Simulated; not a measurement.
# Bands by layer and vacuum level of bilayer ScHCl, part 4 of 4

Wanted: the bands by layer, the work function or ionisation potential, and valence spectra of bilayer ScHCl.

DFT, PBEsol, plane-wave PAW, default files, scalar-relativistic (the session's first sound run).

So far, work function, upper face (eV): step 3 (relaxation, PBEsol) 3.75; step 4 (bands by layer, PBEsol) 3.75; step 5 (with r²SCAN, r2SCAN) 3.62.

**6. Constant-energy maps**

This step: DFT, PBEsol, plane-wave PAW, default files, scalar-relativistic.

Analysers record intensity over the zone at fixed energy, so the same weights are taken on a square grid of wave vectors.

File input.yaml:

```yaml
crystal:
  lattice:
    - [3.4952533662, 0.0, 0.0]
    - [-1.7476266831, 3.0269782078, 0.0]
    - [0.0, 0.0, 29.9754633882]
  atoms:
    - { symbol: Cl, position: [0.0, 0.0, 0.7346577318] }
    - { symbol: Sc, position: [0.3333333333, 0.6666666667, 0.6822909628] }
    - { symbol: H, position: [0.6666666667, 0.3333333333, 0.6656743241] }
    - { symbol: H, position: [0.3333333333, 0.6666666667, 0.6162086705] }
    - { symbol: Sc, position: [0.6666666667, 0.3333333333, 0.5994703341] }
    - { symbol: Cl, position: [0.0, 0.0, 0.5473671014] }
    - { symbol: Cl, position: [0.3333333333, 0.6666666667, 0.4526328986] }
    - { symbol: Sc, position: [0.6666666667, 0.3333333333, 0.4005296659] }
    - { symbol: H, position: [0.0, 0.0, 0.3837913295] }
    - { symbol: H, position: [0.6666666667, 0.3333333333, 0.3343256759] }
    - { symbol: Sc, position: [0.0, 0.0, 0.3177090372] }
    - { symbol: Cl, position: [0.3333333333, 0.6666666667, 0.2653422682] }
kpoints:
  mp_grid: { grid: [12, 12, 1] }
scf:
  occupations: { method: fermi_dirac, width: 0.05 }
  n_extra_bands: 11
hamiltonian:
  xc: pbesol
  pseudopotentials: { kind: paw }
output:
  forces: true
  write_potential: true
  volumetric_format: []
  eigenstates:
    kpoints:
      - [0.2840588, -0.2620527, 0.0]
      - [0.3437206, -0.2918835, 0.0]
      - [0.4033824, -0.3217144, 0.0]
      - [0.4630441, -0.3515453, 0.0]
      - [-0.4772941, -0.3813762, 0.0]
      - [-0.4176324, -0.4112071, 0.0]
      # [... 162 more points ...]
      - [-0.0596618, 0.0298309, 0.0]
      - [0.0, 0.0, 0.0]
    e_range: [-3.0, 1.5]
    unfold:
      supercell_matrix: [[1, 0, 0], [0, 1, 0], [0, 0, 1]]
      layers:
        axis: 3
        edges: [0.1319, 0.359058, 0.406283, 0.593717, 0.640941, 0.868099]
```

Started as:

```bash
$ dft run input.yaml --threads 4 --pin off --max-ram 12288MiB --backend cpu --events-out ev --progress --plain --runs-dir out
```

Numbers of over 12 decimals in the logs are rounded to 6 here.

Output:

```text
[...]
Crystal: 12 atoms, lattice volume = 317.142 Å³
Basis set: ecut = 420 eV, 6203 PW (Γ), exchange–correlation on 48×48×432 points (8 copies of the dense FFT grid, shifted against one another)
Bands: 49, of which v1, the nominal top of the filled ones, is band 38 counted from 1 (37 counted from 0)
Symmetry: 12 space group operations
[...]
k-points: 19 of 144
[...]
SCF iter   1: F=—  HF=-12768.422366 eV  |F-HF|=—  |Δ(HF+E_count)|=         —  Δρ=4.36e-3  dr2=1.16e-1  ethr=1.77e-3  ⟨swp⟩=6.6  Hψ=3821  notcnv=0  defer=2
[...]
SCF iter   7: F=-12768.408023 eV  HF=-12768.408023 eV  |F-HF|=4.97e-8  |Δ(HF+E_count)|=   6.26e-7  Δρ=4.25e-6  dr2=7.04e-8  ethr=1.32e-10  ⟨swp⟩=16.1  Hψ=7608  notcnv=0
SCF 1 converged in 7 iterations: F = -12768.408023 eV  dr2 = 7.04e-8
[...]
SCF converged after 7 iterations
Free energy (F): -12768.408023 eV
[...]
Internal energy: -12768.388469 eV  (E = F + TS)
E sigma→0 (E₀):  -12768.398246 eV
Entropy (-TS):   -0.019554 eV (-1.630 meV/atom)
Fermi energy:    3.488353 eV
[...]
--- Forces (eV/Å), atoms counted from 1 ---
  atom   1  Cl     0.00000000     0.00000000     0.05960841
  atom   2  Sc     0.00000000    -0.00000000     0.04302300
  atom   3  H      0.00000000     0.00000000     0.00440095
  atom   4  H     -0.00000000    -0.00000000    -0.02085428
  atom   5  Sc     0.00000000     0.00000000     0.03654658
  atom   6  Cl    -0.00000000    -0.00000000     0.01834686
  atom   7  Cl    -0.00000000     0.00000000    -0.01834686
  atom   8  Sc    -0.00000000    -0.00000000    -0.03654658
  atom   9  H      0.00000000     0.00000000     0.02085428
  atom  10  H     -0.00000000    -0.00000000    -0.00440095
  atom  11  Sc    -0.00000000     0.00000000    -0.04302300
  atom  12  Cl     0.00000000    -0.00000000    -0.05960841
  max |Σ_I F_I| component: 6.94e-18 eV/Å
--- Band table (eV; the first three rows and the last of 19) ---
  k-point 0: bands = [... 34 lower, -0.6230, -0.1881, 3.8214, 3.8214, 3.8251, 3.8251, 4.0818, 4.1318, ... 7 higher]
  k-point 1: bands = [... 34 lower, -0.5557, -0.2560, 3.5607, 3.5695, 3.8017, 3.8152, 4.1145, 4.1603, ... 7 higher]
  k-point 2: bands = [... 34 lower, -0.6528, -0.5137, 3.0659, 3.0830, 3.8329, 3.8452, 4.0934, 4.1346, ... 7 higher]
  k-point 18: bands = [... 34 lower, -1.8255, -1.8255, 1.9025, 1.9025, 4.6508, 4.6563, 4.6571, 4.6571, ... 7 higher]
```

Wall time 23 s (4 threads of Intel Xeon Platinum 8488C (Sapphire Rapids), shared host); peak memory 1.6 GiB.

Numbers from this step:

* free energy: -12768.4080 eV
* energy at zero smearing: -12768.3982 eV
* smearing term TS: 0.01955 eV
* Fermi energy: 3.488 eV
* work function, upper face: 3.746 eV
* work function, lower face: 3.746 eV

A(k, E = +0.00 eV), top over kx and ky. Zero: Fermi level; centre [0, 0, 0]; axes [1, 0, 0], [0, 1, 0].

Ten even steps from '0' (0.04 eV⁻¹) to '9' (1.33 eV⁻¹):
```
1121100000136310000011211
1100000000168610000000011
1000000000277720000000001
1000000000277720000000001
1110000000157510000000111
1233210000134310000123321
1377731000112110001377731
1377773100111110013777731
0147874211112111124787410
0012443211223221123442100
0000111112379732111110000
0000000112764672110000000
0000000113943493110000000
0000000112764672110000000
0000111112379732111110000
0012443211223221123442100
0147874211112111124787410
1377773100111110013777731
1377731000112110001377731
1233210000134310000123321
1110000000157510000000111
1000000000277720000000001
1000000000277720000000001
1100000000168610000000011
1121100000136310000011211
```
Columns: kx (Å⁻¹) from -1.29 to 1.29; rows upwards: ky (Å⁻¹) from -1.29 to 1.29.

A(k, E = -0.50 eV), top over kx and ky. Zero: Fermi level; centre [0, 0, 0]; axes [1, 0, 0], [0, 1, 0].

Ten even steps from '_' (0.04 eV⁻¹) to '@' (1.08 eV⁻¹):
```
..______________________________________________..
..______________________________________________..
..______________________________________________..
..______________________________________________..
..______________________________________________..
__________________________________________________
__________________________________________________
______________________......______________________
__________________..::==++==::..__________________
________________..--@@##++##@@--..________________
________________::@@--......--@@::________________
______________..==##....__....##==..______________
______________..==++..______..++==..______________
______________..==##....__....##==..______________
________________::@@--......--@@::________________
________________..--@@##++##@@--..________________
__________________..::==++==::..__________________
______________________......______________________
__________________________________________________
__________________________________________________
..______________________________________________..
..______________________________________________..
..______________________________________________..
..______________________________________________..
..______________________________________________..
```
Columns: kx (Å⁻¹) from -1.29 to 1.29; rows upwards: ky (Å⁻¹) from -1.29 to 1.29.

Levels are drawn here with a half width of 0.15 eV, so heights of A(k,E) don't compare between steps with other widths.

In the map at +0.00 eV the intensity peaks 0.21 Å⁻¹ from the map's centre (the map runs past the first zone), and 25 % of the points pass 30 % of that peak; the grid step of 0.11 Å⁻¹ is coarse against sharp contours.

**7. Another try**

In this try the input is made faulty on purpose, to show what that does.

This step: DFT, PBEsol, plane-wave PAW, default files, scalar-relativistic; changed: hamiltonian.hubbard = {"sites": [{"species": "H", "l": "f", "u_eff": 4.0}]}, scf.max_iter = 60.

input.yaml, the sections that differ from step 6:

```yaml
scf:
  occupations: { method: fermi_dirac, width: 0.05 }
  n_extra_bands: 11
  max_iter: 60
hamiltonian:
  xc: pbesol
  pseudopotentials: { kind: paw }
  hubbard: { sites: [{ species: H, l: f, u_eff: 4.0 }] }
output:
  forces: true
  write_potential: true
  volumetric_format: []
  dos:
    projected: true
    de: 0.05
    e_range: [-30, 12]
    method: { smearing: { sigma: 0.15, scheme: gaussian } }
# crystal, kpoints: as in step 6
```

Output:

```text
Error: inconsistent input (hamiltonian.hubbard.sites[].l, hamiltonian.hubbard.sites[].shell): the file of H doesn't list 4f, and it can't be added: PBE doesn't bind the shell 4f of the free atom, whose level lies at +1.14 eV. Type an atom or ion with it (hamiltonian.pseudopotentials.projection_atoms), take another file or name another shell
```

Wall time 0.09 s (4 threads); peak memory 0.11 GiB.

The run ended with an error.

The program's message: “Error: inconsistent input (hamiltonian.hubbard.sites[].l, hamiltonian.hubbard.sites[].shell): the file of H doesn't list 4f, and it can't be added: PBE doesn't bind the shell 4f of the free atom, whos …”

The change that led to it: hamiltonian.hubbard.

**8. What came out**

| Item | Value |
| --- | --- |
| work function | 3.75 eV |

**Reading.** The Fermi level of bilayer ScHCl lies 3.75 eV below the vacuum. At 21.2 eV the valence spectrum has its highest listed peaks within 10.8 eV at 5.2 eV (Cl 3p) and 6.9 eV (Cl 3p). At 1486.7 eV the valence spectrum has its highest listed peaks within 13 eV at 5.3 eV (Cl 3p) and 6.9 eV (Cl 3p), and the deeper Sc 3p line at 28.9 eV is higher still (without the spin–orbit splitting that a measurement shows). The shell named is the one with most of the intensity, cross sections included, not always the one with most states there. In the main run, from 1486.7 eV towards hard X-rays the Cl 3s share grows by 18 points, as its cross section falls more slowly with photon energy than those of the shells it gains on. With r²SCAN, the work function moves from 3.75 to 3.62 eV. The structure comes from a computed Materials Project entry, not from a measurement. The in-plane lattice is the parent's, not this functional's own.

[Logs are printed without paths, hosts, clocks, repeated set-up lines and the standing remarks that a program may print on its own settings, such as how far it seeks lower states.]

[Hosts, paths, dates, database ids (printed as entryN), source tags and the programs' standing remarks are cut or masked in the printed files.]

[Maps of the electrostatic potential energy from the program leave out the sawtooth potential of an applied field or a dipole correction, so their vacuum need not be flat; work functions include it.]
